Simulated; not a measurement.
**SiO2 (P3_221): Si_i (6-fold void), q = +1**

How does the lattice of SiO2 (P3_221) respond to Si_i (6-fold void) at charge +1, and which states lie at the filling edge? The model is a cell of 72 host atoms with 1 Si put in.

Program: an electronic-structure code. Level of theory: plane-wave PAW DFT, PBEsol; relaxation and single points of a defect supercell at fixed charge in a uniform background. Results are calculated unless marked as measured.

## Step 1: Set-up

The cell holds 73 atoms: 25 Si and 48 O. Cell: a = 9.896 Å, b = 9.896 Å, c = 10.882 Å, α = 90.0°, β = 90.0°, γ = 120.0°. It derives from SiO2 (space group P3_221). Nearest the centre at fractional (0.463, 0.173, 0.405): Si73 at 0.00 Å, O9 at 2.18 Å, Si3 at 2.18 Å, O17 at 2.19 Å, O40 at 2.19 Å, O23 at 2.19 Å, O7 at 2.37 Å, O43 at 2.63 Å. The cell carries charge +1.

Coordinates:

```xyz
73
Lattice="9.8965 0.0000 0.0000 -4.9482 8.5706 0.0000 0.0000 0.0000 10.8825" Properties=species:S:1:pos:R:3 pbc="T T T"
Si   -1.1635    2.0152    1.8137
Si    1.3106    2.2701    0.0000
Si    2.3270    0.0000    3.6275
O    -1.0939    3.1405    2.9817
O     0.7926    3.6624    4.7954
O     0.3013    1.7677    1.1679
O     1.3802    1.1448    4.2733
O     2.7754    2.5176    0.6458
O     3.2668    0.6229    2.4595
Si   -1.1635    2.0152    7.2550
Si    1.3106    2.2701    5.4412
Si    2.3270    0.0000    9.0687
O    -1.0939    3.1405    8.4229
O     0.7926    3.6624   10.2367
O     0.3013    1.7677    6.6092
O     1.3802    1.1448    9.7145
O     2.7754    2.5176    6.0870
O     3.2668    0.6229    7.9008
Si   -3.6376    6.3005    1.8137
Si   -1.1635    6.5554    0.0000
Si   -0.1471    4.2853    3.6275
O    -3.5680    7.4258    2.9817
O    -1.6815    7.9477    4.7954
O    -2.1728    6.0530    1.1679
O    -1.0939    5.4301    4.2733
O     0.3013    6.8029    0.6458
O     0.7926    4.9082    2.4595
Si   -3.6376    6.3005    7.2550
Si   -1.1635    6.5554    5.4412
Si   -0.1471    4.2853    9.0687
O    -3.5680    7.4258    8.4229
O    -1.6815    7.9477   10.2367
O    -2.1728    6.0530    6.6092
O    -1.0939    5.4301    9.7145
O     0.3013    6.8029    6.0870
O     0.7926    4.9082    7.9008
Si    3.7848    2.0152    1.8137
Si    6.2589    2.2701    0.0000
Si    7.2752    0.0000    3.6275
O     3.8543    3.1405    2.9817
O     5.7409    3.6624    4.7954
O     5.2495    1.7677    1.1679
O     6.3284    1.1448    4.2733
O     7.7236    2.5176    0.6458
O     8.2150    0.6229    2.4595
Si    3.7848    2.0152    7.2550
Si    6.2589    2.2701    5.4412
Si    7.2752    0.0000    9.0687
O     3.8543    3.1405    8.4229
O     5.7409    3.6624   10.2367
O     5.2495    1.7677    6.6092
O     6.3284    1.1448    9.7145
O     7.7236    2.5176    6.0870
O     8.2150    0.6229    7.9008
Si    1.3106    6.3005    1.8137
Si    3.7848    6.5554    0.0000
Si    4.8011    4.2853    3.6275
O     1.3802    7.4258    2.9817
O     3.2668    7.9477    4.7954
O     2.7754    6.0530    1.1679
O     3.8543    5.4301    4.2733
O     5.2495    6.8029    0.6458
O     5.7409    4.9082    2.4595
Si    1.3106    6.3005    7.2550
Si    3.7848    6.5554    5.4412
Si    4.8011    4.2853    9.0687
O     1.3802    7.4258    8.4229
O     3.2668    7.9477   10.2367
O     2.7754    6.0530    6.6092
O     3.8543    5.4301    9.7145
O     5.2495    6.8029    6.0870
O     5.7409    4.9082    7.9008
Si    3.7237    1.4855    4.4089
```

Screening for the image-charge correction: ε∞ = (2.49, 2.49, 2.52), ε0 = (4.63, 4.63, 4.85), from a response run on this crystal (DFPT, PBEsol) at that run's own cell.

The cell's shortest repeat is 9.9 Å.

The total moment is held at 1 μB.

## Step 2: Geometry, PBEsol

Each atom starts 0.05 Å or so off its site in a random direction. Forces are taken at one point at (¼, ¼, ¼). The cell holds 1 electron fewer than the neutral one, with a uniform background that keeps it neutral on the whole. The electron count is odd, so at least one spin is unpaired; this run locks the moment at 1 μB.

Input file qp1_M1.relax/input.yaml:

```yaml
crystal:
  lattice:
    - [4.94823701, 0.0, 0.0]
    - [-2.4741185, 4.28529895, 0.0]
    - [0.0, 0.0, 5.44124108]
  atoms:
    - { symbol: Si, position: [0.0, 0.47026278, 0.33333333] }
    - { symbol: Si, position: [0.52973722, 0.52973722, 0.0] }
    - { symbol: Si, position: [0.47026278, 0.0, 0.66666667] }
    - { symbol: O, position: [0.14535761, 0.73286517, 0.54798097] }
    - { symbol: O, position: [0.58750755, 0.85464239, 0.8813143] }
    - { symbol: O, position: [0.26713483, 0.41249245, 0.21464764] }
    - { symbol: O, position: [0.41249245, 0.26713483, 0.78535236] }
    - { symbol: O, position: [0.85464239, 0.58750755, 0.1186857] }
    - { symbol: O, position: [0.73286517, 0.14535761, 0.45201903] }
  supercell: [2, 2, 2]
  defects:
    - { interstitial: { symbol: Si, position: [0.462931, 0.173328, 0.405135] } }
total_charge: 1
basis:
  ecutwfc: 420
  xc_grid: 2
hamiltonian:
  xc: pbesol
  pseudopotentials: { kind: paw, paw: { folder: soft_1 }, xc_functional: pbe }
kpoints:
  mp_grid: { grid: [1, 1, 1], shift: [0.25, 0.25, 0.25] }
magnetization:
  spin_polarized: true
  initial_magnetization: 1
  spin_locking: { lock_magnetization: hard }
scf:
  occupations: { method: fixed }
  max_iter: 100
output:
  forces: true
  charged_corrections: { epsilon: [2.49, 2.49, 2.52], static_epsilon: [4.63, 4.63, 4.85] }
relax:
  f_tol: 0.02
  max_steps: 80
  random_displacement: { amplitude: 0.05, seed: 8656 }
checkpoint:
  write: "../qp1_M1.relax.run"
  compress: false
  write_wavefunctions: true
  write_every: 100000
```

Run with:

```
> dft run input.yaml --threads 4 --pin off --max-ram 7536MiB --backend cpu --events-out ev --progress --plain --runs-dir out
```

Numbers of over 12 decimals in the logs are rounded to 6 here.

The log of the run:

```text
[... repeated set-up lines and file paths are left out, and long positions are rounded to six places ...]
Engine: dft, x86_64-unknown-linux-gnu
Pseudopotentials: kind: paw
Pseudopotential: Si, paw, valence charge 4, recommended cutoff 420 eV (normal), soft_1/Si.paw
Pseudopotential: O, paw, valence charge 6, recommended cutoff 420 eV (normal), soft_1/O.paw
Functional definition: PBEsol
  exchange = pbesol_x
  correlation = pbesol_c
Crystal: 73 atoms, lattice volume = 923.038 Å³
Basis set: ecut = 420 eV, 18049 PW (Γ), exchange–correlation on 144×144×150 points (8 copies of the dense FFT grid, shifted against one another)
Bands: 267, of which v1, the nominal top of the filled ones, is band 194 counted from 1 (193 counted from 0)
Symmetry: 1 space group operations
k-points: 1
Non-local potential: Si, projectors of the file, l = 0: 2, l = 1: 2, l = 2: 1
Non-local potential: O, projectors of the file, l = 0: 2, l = 1: 2, l = 2: 1
PAW form: soft (Blöchl's): semilocal exchange-correlation on the pseudo side does not see the compensation charge
PAW frozen core: Si, regenerated for the run's functional, and the local potential with it (the file was generated under x = pbe(κ = 0.804, μ = 0.219515), c = pbe(β = 0.066725))
PAW frozen core: O, regenerated for the run's functional, and the local potential with it (the file was generated under x = pbe(κ = 0.804, μ = 0.219515), c = pbe(β = 0.066725))
PAW one-centre angular grid: Si, 110 points (default); XC on 64 Gauss nodes
PAW one-centre angular grid: O, 110 points (default); XC on 64 Gauss nodes
Initial density: superposition of atomic densities (chi_scale 0.1, normalization cell, long waves kept (reshape's long-wave potential 0.33 eV rms))
Starting moments: Σ|m| = 1 μB on 73 of 73 sites
Initial wavefunctions: pseudopotential atomic-orbital guess
Functional: x = pbesol(κ = 0.804, μ = 0.123457), c = pbesol(β = 0.046)
SCF iter   1: F=—  HF=-42573.590673 eV  |F-HF|=—  |Δ(HF+E_count)|=         —  Δρ=6.35e-2 (↑6.32e-2 ↓6.35e-2)  dr2=1.34e2  dr2_m=1.50e-1  M=1.000 μB ∫|m|=1.037 μB  β_m=0.30  ethr=3.10e-3  ⟨swp⟩=5.0  Hψ=1748  notcnv=0  defer=142
preconditioner: auto → Resta (q_TF=auto, 2.360 Å⁻¹)  ε∞=3.2  [insulator: Δε(μ)=1.404 eV  Ē_g=14.075 eV  n_scr=212 (ndim 8)  ℏωp=20.8 eV  f_vac=0.005  ε∞_Penn≈3.2]
spin=Collinear: Resta preconditioning applied to the charge; magnetization (m = ρ↑ − ρ↓) channel mixes plain (no charge-response kernel on spin).
SCF iter   2: F=—  HF=-42543.124137 eV  |F-HF|=—  |Δ(HF+E_count)|=    3.05e1  Δρ=2.97e-2 (↑2.97e-2 ↓2.97e-2)  dr2=3.11e1  dr2_m=7.87e-2  M=1.000 μB ∫|m|=1.034 μB  β_m=0.42  ethr=3.10e-3  ⟨swp⟩=3.0  Hψ=949  notcnv=0  defer=143
SCF iter   3: F=—  HF=-42535.804399 eV  |F-HF|=—  |Δ(HF+E_count)|=    7.32e0  Δρ=1.26e-2 (↑1.26e-2 ↓1.24e-2)  dr2=3.06e0  dr2_m=1.46e-2  M=1.000 μB ∫|m|=1.058 μB  β_m=0.68  ethr=3.10e-3  ⟨swp⟩=3.0  Hψ=847  notcnv=0  defer=143
SCF iter   4: F=—  HF=-42535.588891 eV  |F-HF|=—  |Δ(HF+E_count)|=   2.16e-1  Δρ=1.52e-3 (↑1.52e-3 ↓1.46e-3)  dr2=8.75e-2  dr2_m=1.75e-4  M=1.000 μB ∫|m|=1.063 μB  β_m=0.73  ethr=7.92e-4  ⟨swp⟩=4.0  Hψ=871  notcnv=0  defer=143
SCF iter   5: F=—  HF=-42535.632620 eV  |F-HF|=—  |Δ(HF+E_count)|=   4.37e-2  Δρ=8.26e-4 (↑7.69e-4 ↓8.26e-4)  dr2=2.02e-2  dr2_m=4.33e-5  M=1.000 μB ∫|m|=1.062 μB  β_m=0.74  ethr=2.26e-5  ⟨swp⟩=3.0  Hψ=867  notcnv=0  defer=143
SCF iter   6: F=—  HF=-42535.646323 eV  |F-HF|=—  |Δ(HF+E_count)|=   1.37e-2  Δρ=3.06e-4 (↑3.06e-4 ↓3.01e-4)  dr2=2.66e-3  dr2_m=5.08e-6  M=1.000 μB ∫|m|=1.061 μB  β_m=0.79  ethr=5.22e-6  ⟨swp⟩=3.0  Hψ=793  notcnv=0  defer=143
SCF iter   7: F=—  HF=-42535.648477 eV  |F-HF|=—  |Δ(HF+E_count)|=   2.15e-3  Δρ=8.26e-5 (↑8.17e-5 ↓8.26e-5)  dr2=2.04e-4  dr2_m=2.63e-7  M=1.000 μB ∫|m|=1.060 μB  β_m=0.79  ethr=6.86e-7  ⟨swp⟩=2.0  Hψ=858  notcnv=0  defer=143
SCF iter   8: F=—  HF=-42535.648715 eV  |F-HF|=—  |Δ(HF+E_count)|=   2.38e-4  Δρ=4.35e-5 (↑4.35e-5 ↓4.30e-5)  dr2=5.12e-5  dr2_m=1.07e-7  M=1.000 μB ∫|m|=1.060 μB  β_m=0.74  ethr=5.28e-8  ⟨swp⟩=2.0  Hψ=784  notcnv=0  defer=143
SCF iter   9: F=-42535.648755 eV  HF=-42535.648749 eV  |F-HF|=5.99e-6  |Δ(HF+E_count)|=   3.38e-5  Δρ=9.03e-6 (↑9.03e-6 ↓8.96e-6)  dr2=2.79e-6  dr2_m=8.88e-9  M=1.000 μB ∫|m|=1.060 μB  ethr=2.58e-9  ⟨swp⟩=3.0  Hψ=1900  notcnv=0
SCF 1 converged in 9 iterations: F = -42535.648755 eV  dr2 = 2.79e-6
  greatest PAW one-centre occupation: 0.867 electrons in one spin orbital (limit 2), on the O atom at site 6 (counted from 0), in its partial waves of l = 0
relax step   1: F+E_penalty+E_count = -42535.64875467 eV  Δ(F+E_penalty+E_count) = +0.000e0 eV  max|allowed force component| = 5.011e0 eV/Å  Δτ_max = 0.0000 Å  (9 SCF iters, dr2 threshold 1.00e-5 eV, accepted)
[... the SCF cycles and remarks between the steps are left out from here to the last step ...]
relax step   2: F+E_penalty+E_count = -42538.52906493 eV  Δ(F+E_penalty+E_count) = -2.880e0 eV  max|allowed force component| = 3.108e0 eV/Å  Δτ_max = 0.1198 Å  (6 SCF iters, dr2 threshold 1.00e-4 eV, accepted)
relax step   3: F+E_penalty+E_count = -42540.23481209 eV  Δ(F+E_penalty+E_count) = -1.706e0 eV  max|allowed force component| = 1.406e0 eV/Å  Δτ_max = 0.2000 Å  (7 SCF iters, dr2 threshold 1.00e-4 eV, accepted)
relax step   4: F+E_penalty+E_count = -42540.70393028 eV  Δ(F+E_penalty+E_count) = -4.691e-1 eV  max|allowed force component| = 7.238e-1 eV/Å  Δτ_max = 0.2000 Å  (6 SCF iters, dr2 threshold 1.00e-4 eV, accepted)
relax step   5: F+E_penalty+E_count = -42540.52869325 eV  Δ(F+E_penalty+E_count) = +1.752e-1 eV  max|allowed force component| = 1.603e0 eV/Å  Δτ_max = 0.2000 Å  (7 SCF iters, dr2 threshold 1.00e-4 eV, rejected (line search))
relax step   6: F+E_penalty+E_count = -42540.85624696 eV  Δ(F+E_penalty+E_count) = -1.523e-1 eV  max|allowed force component| = 1.589e-1 eV/Å  Δτ_max = 0.0870 Å  (10 SCF iters, accepted)
relax step   7: F+E_penalty+E_count = -42540.86564083 eV  Δ(F+E_penalty+E_count) = -9.394e-3 eV  max|allowed force component| = 2.054e-1 eV/Å  Δτ_max = 0.1000 Å  (8 SCF iters, dr2 threshold 1.58e-6 eV, accepted)
relax step   8: F+E_penalty+E_count = -42540.88639602 eV  Δ(F+E_penalty+E_count) = -2.076e-2 eV  max|allowed force component| = 1.198e-1 eV/Å  Δτ_max = 0.0352 Å  (7 SCF iters, dr2 threshold 2.64e-6 eV, accepted)
relax step   9: F+E_penalty+E_count = -42540.90199842 eV  Δ(F+E_penalty+E_count) = -1.560e-2 eV  max|allowed force component| = 8.102e-2 eV/Å  Δτ_max = 0.0672 Å  (7 SCF iters, dr2 threshold 4.88e-6 eV, accepted)
relax step  10: F+E_penalty+E_count = -42540.90766718 eV  Δ(F+E_penalty+E_count) = -5.669e-3 eV  max|allowed force component| = 5.599e-2 eV/Å  Δτ_max = 0.0428 Å  (7 SCF iters, dr2 threshold 2.23e-6 eV, accepted)
relax step  11: F+E_penalty+E_count = -42540.90905727 eV  Δ(F+E_penalty+E_count) = -1.390e-3 eV  max|allowed force component| = 2.578e-2 eV/Å  Δτ_max = 0.0309 Å  (7 SCF iters, dr2 threshold 1.43e-6 eV, accepted)
relax step  12: F+E_penalty+E_count = -42540.90951547 eV  Δ(F+E_penalty+E_count) = -4.582e-4 eV  max|allowed force component| = 2.034e-2 eV/Å  Δτ_max = 0.0104 Å  (7 SCF iters, accepted)
relax step  13: F+E_penalty+E_count = -42540.90948582 eV  Δ(F+E_penalty+E_count) = +2.965e-5 eV  max|allowed force component| = 4.468e-2 eV/Å  Δτ_max = 0.0260 Å  (8 SCF iters, rejected (line search))
SCF iter   1: F=—  HF=-42540.911422 eV  |F-HF|=—  |Δ(HF+E_count)|=         —  Δρ=2.53e-4 (↑2.53e-4 ↓2.47e-4)  dr2=1.68e-3  dr2_m=1.37e-5  M=1.000 μB ∫|m|=1.091 μB  β_m=0.30  ethr=4.11e-6  ⟨swp⟩=5.0  Hψ=1061  notcnv=0  defer=143
SCF iter   2: F=—  HF=-42540.911114 eV  |F-HF|=—  |Δ(HF+E_count)|=   3.09e-4  Δρ=1.84e-4 (↑1.84e-4 ↓1.79e-4)  dr2=8.94e-4  dr2_m=7.32e-6  M=1.000 μB ∫|m|=1.091 μB  β_m=0.65  ethr=4.33e-7  ⟨swp⟩=2.5  Hψ=704  notcnv=0  defer=143
SCF iter   3: F=—  HF=-42540.910819 eV  |F-HF|=—  |Δ(HF+E_count)|=   2.94e-4  Δρ=5.55e-5 (↑5.55e-5 ↓5.11e-5)  dr2=6.83e-5  dr2_m=2.24e-7  M=1.000 μB ∫|m|=1.091 μB  β_m=0.57  ethr=2.31e-7  ⟨swp⟩=2.0  Hψ=767  notcnv=0  defer=138
SCF iter   4: F=—  HF=-42540.909822 eV  |F-HF|=—  |Δ(HF+E_count)|=   9.98e-4  Δρ=2.03e-5 (↑2.03e-5 ↓1.97e-5)  dr2=7.18e-6  dr2_m=1.02e-7  M=1.000 μB ∫|m|=1.091 μB  β_m=0.78  ethr=1.77e-8  ⟨swp⟩=2.0  Hψ=674  notcnv=0  defer=135
SCF iter   5: F=—  HF=-42540.909822 eV  |F-HF|=—  |Δ(HF+E_count)|=   3.49e-7  Δρ=6.09e-6 (↑6.09e-6 ↓6.07e-6)  dr2=1.16e-6  dr2_m=3.62e-9  M=1.000 μB ∫|m|=1.091 μB  β_m=0.78  ethr=1.85e-9  ⟨swp⟩=2.0  Hψ=767  notcnv=0  defer=135
SCF iter   6: F=—  HF=-42540.909822 eV  |F-HF|=—  |Δ(HF+E_count)|=   1.66e-7  Δρ=2.18e-6 (↑2.18e-6 ↓2.05e-6)  dr2=1.39e-7  dr2_m=5.26e-10  M=1.000 μB ∫|m|=1.091 μB  β_m=0.80  ethr=3.00e-10  ⟨swp⟩=2.0  Hψ=689  notcnv=0  defer=135
SCF iter   7: F=-42540.909822 eV  HF=-42540.909822 eV  |F-HF|=6.44e-9  |Δ(HF+E_count)|=   2.84e-9  Δρ=1.01e-6 (↑1.01e-6 ↓9.60e-7)  dr2=2.78e-8  dr2_m=1.30e-10  M=1.000 μB ∫|m|=1.091 μB  ethr=2.58e-11  ⟨swp⟩=4.0  Hψ=1572  notcnv=0
SCF 14 converged in 7 iterations: F = -42540.909822 eV  dr2 = 2.78e-8
relax step  14: F+E_penalty+E_count = -42540.90982177 eV  Δ(F+E_penalty+E_count) = -3.063e-4 eV  max|allowed force component| = 8.839e-3 eV/Å  Δτ_max = 0.0126 Å  (7 SCF iters, accepted)
NSCF: frozen V_eff on 1 k-points
the band table was solved once a step of the walk had ended and its energy, with any forces and stress, was formed, with the checks that follow a solve (2874 applications of the Hamiltonian). They found nothing against the state; [...]
SCF converged after 7 iterations
Stability checked in part: among states of this total moment the steps that led to this state did not find it unstable. No probe was made; neither looks for a lower state of another moment (fixed_total_moment; see scf.lower_state_search)
Magnetization: 1.0000 μB (194.0000 up, 193.0000 down)
Absolute magnetization: 1.0953 μB (∫|ρ↑−ρ↓|, with the PAW one-centre terms)
Spin contamination: 0.0051 ħ² per cell (⟨S²⟩ above its minimum at these occupations)
Per-site moments (μB) at R_I (Å): [(8.757038174018284e-6, 0.666790), (2.633581077604109e-5, 0.665260), (0.00467692, 0.671669), [... 70 left out ...]
Free energy (F): -42540.909822 eV
Harris-Foulkes:  -42540.909822 eV  (|F-HF|=6.44e-9)
Internal energy: -42540.909822 eV  (E = F + TS)
E sigma→0 (E₀):  -42540.909822 eV
Fermi energy:    5.858240 (↑ 5.858240, ↓ 3.724037) eV
--- Per-component energies (eV) ---
  E_band       = -1650.683249
  E_kinetic    = 9320.893580
  E_local      = -23306.478527  (includes V_loc(G=0)·N_el)
  E_nonlocal   = 3079.988925
  E_hartree    = 8504.900167
  E_xc         = -4808.421934
  E_vxc        = -5571.787537  (∫ρ·V_xc dr)
  E_paw        = -20028.828954  (= ΣΔE_a)
  E_vpaw       = -2183.136184  (= ΣTr[D̂ρ^β])
  E_aug_tail   = 0.039970  (compensation charges beyond the density's cutoff)
  E_ewald      = -15305.485886
  E_core_change = 2.482837  (= ΣΔE_core)
  E_smearing   = -0.000000  (= −TS)
  E_closure    = 0.000000  (closes the sum)
  E_deformation_potential = 11.939890  (in the stress; not in F)
  Σ components = -42540.909822   (vs F -42540.909822, Δ=0.00e0)
--- Forces (eV/Å), atoms counted from 1 ---
  atom   1  Si     0.00520857    -0.00000461    -0.00353784
  atom   2  Si     0.00019944     0.00027568     0.00084133
  atom   3  Si     0.00054152     0.00434176     0.00180756
  [... 3 atoms left out ...]
  atom   7  O      0.00592408    -0.00883901    -0.00708516
  [... 1 atom left out ...]
  atom   9  O     -0.00296113    -0.00474665     0.00667684
  [... 7 atoms left out ...]
  atom  17  O      0.00572005    -0.00080294     0.00528970
  [... 5 atoms left out ...]
  atom  23  O     -0.00717774     0.00450058    -0.00265484
  [... 13 atoms left out ...]
  atom  37  Si     0.00080819     0.00602487     0.00100703
  [... 2 atoms left out ...]
  atom  40  O      0.00141866    -0.00317527    -0.00128703
  [... 2 atoms left out ...]
  atom  43  O     -0.00410375    -0.00188396     0.00167058
  [... 7 atoms left out ...]
  atom  51  O      0.00074047    -0.00237115    -0.00196188
  [... 21 atoms left out ...]
  atom  73  Si    -0.00445414     0.00196274    -0.00321477
  max |Σ_I F_I| component: 4.21e-5 eV/Å
--- Charged-cell corrections in eV (Makov–Payne, q = +1.000 e, ε = [4.630, 4.630, 4.850]) ---
  F (periodic)     = -42540.909822  (uncorrected; the corrections below are reported, never added to it)
  E_corr1          = +0.446651  (monopole, q²α_M/2ε̄L, of the cell on which ε is isotropic)
  F Makov-Payne    = -42540.463170  (F + E_corr1; no measured alignment; for a localised charge, not one spread in a band: unchecked)
  no potential alignment in this run, which stands beside a crystal: run the host's input off dft write-host-input, and read the two finished runs by dft place-levels (neither reads a slab, a wire or a sheet, whose cell leaves a vacuum)
--- Band table (eV) ---
  k-point 0 ↑: bands = ["-17.1346", "-16.9145", "-16.5327", "-16.3698", [... 259 left out ...] "14.1336", "14.1840", "14.2081", "14.2481"]
  k-point 0 ↓: bands = ["-17.1047", "-16.8987", "-16.5155", "-16.3622", [... 259 left out ...] "14.1534", "14.2171", "14.2244", "14.2609"]
--- Relaxed structure (14 steps of the walk, 12 accepted, 0 SCFs on fresh bases) ---
  F+E_penalty+E_count = -42540.90982177 eV   max|allowed force component| = 8.839e-3 eV/Å
  atoms:
    - { symbol: Si, position: [-0.004401, 0.231249, 0.160004] }
    - { symbol: Si, position: [0.269680, 0.279009, -0.006062] }
    - { symbol: Si, position: [0.217736, -0.011182, 0.329966] }
    [... 3 atoms left out ...]
    - { symbol: O, position: [0.179107, 0.111474, 0.402597] }
    [... 1 atom left out ...]
    - { symbol: O, position: [0.333414, 0.065141, 0.207404] }
    [... 7 atoms left out ...]
    - { symbol: O, position: [0.431042, 0.270047, 0.546192] }
    [... 5 atoms left out ...]
    - { symbol: O, position: [0.259108, 0.891306, 0.428821] }
    [... 13 atoms left out ...]
    - { symbol: Si, position: [0.483422, 0.224068, 0.157394] }
    [... 2 atoms left out ...]
    - { symbol: O, position: [0.567696, 0.338380, 0.286631] }
    [... 2 atoms left out ...]
    - { symbol: O, position: [0.740156, 0.132545, 0.402997] }
    [... 7 atoms left out ...]
    - { symbol: O, position: [0.665058, 0.230689, 0.625578] }
    [... 21 atoms left out ...]
    - { symbol: Si, position: [0.499828, 0.182680, 0.416434] }
```

Run time: 5.1 min. Hardware: 4 threads of Intel Xeon Platinum 8259CL at 2.50GHz (Skylake/Cascade Lake), shared host; peak memory 2.8 GiB; 19 min of CPU time.

The steps of the relaxation:

| step | energy less that of the first step (eV) | largest force component (eV/Å) |
| --- | --- | --- |
| 1 | 0.0000 | 5.0105 |
| 2 | -2.8803 | 3.1079 |
| 3 | -4.5861 | 1.4064 |
| 4 | -5.0552 | 0.7238 |
| 5 | -4.8799 | 1.6030 |
| 6 | -5.2075 | 0.1589 |
| 7 | -5.2169 | 0.2054 |
| 8 | -5.2376 | 0.1198 |
| 9 | -5.2532 | 0.0810 |
| 10 | -5.2589 | 0.0560 |
| 11 | -5.2603 | 0.0258 |
| 12 | -5.2608 | 0.0203 |
| 13 | -5.2607 | 0.0447 |
| 14 | -5.2611 | 0.0088 |

Relaxation steps 5, 13 were tried and not accepted.

The atoms that moved most (Å, from the sites as typed, ahead of the random displacement, the mean shift of all atoms taken out):

| atom | dx | dy | dz | length |
| --- | --- | --- | --- | --- |
| O23 | -0.161 | -0.311 | -0.127 | 0.372 |
| O43 | 0.344 | -0.011 | 0.115 | 0.363 |
| O9 | -0.286 | -0.067 | -0.200 | 0.356 |
| Si73 | 0.322 | 0.078 | 0.125 | 0.354 |
| O51 | 0.194 | 0.208 | 0.201 | 0.348 |
| O40 | 0.093 | -0.242 | 0.140 | 0.295 |
| O17 | 0.157 | -0.205 | -0.141 | 0.294 |
| O25 | 0.011 | -0.255 | 0.143 | 0.293 |

The largest force component ends at 0.0088 eV/Å, within the tolerance of 0.02 eV/Å. The energy fell by 5.26 eV, counted from the randomly displaced start.

Neighbours of Si73 at the end:

| atom | distance (Å) |
| --- | --- |
| O40 | 1.946 |
| O17 | 1.948 |
| Si47 | 2.633 |
| Si3 | 2.646 |
| O43 | 2.665 |
| O23 | 2.672 |
| O51 | 2.702 |
| O9 | 2.706 |

(Part 1 of 2 ends here.)

[Logs are printed without paths, hosts, clocks, repeated set-up lines and the standing remarks that a program may print on its own settings, such as how far it seeks lower states.]

[Hosts, paths, dates, database ids (printed as entryN), source tags and the programs' standing remarks are cut or masked in the printed files.]

[A defect's name tells the site on which it was built; relaxed atoms can leave that site.]

[For some hosts the program warned that the k-mesh of the response run may be too coarse for force constants and the static dielectric constant; such warnings are not shown here.]
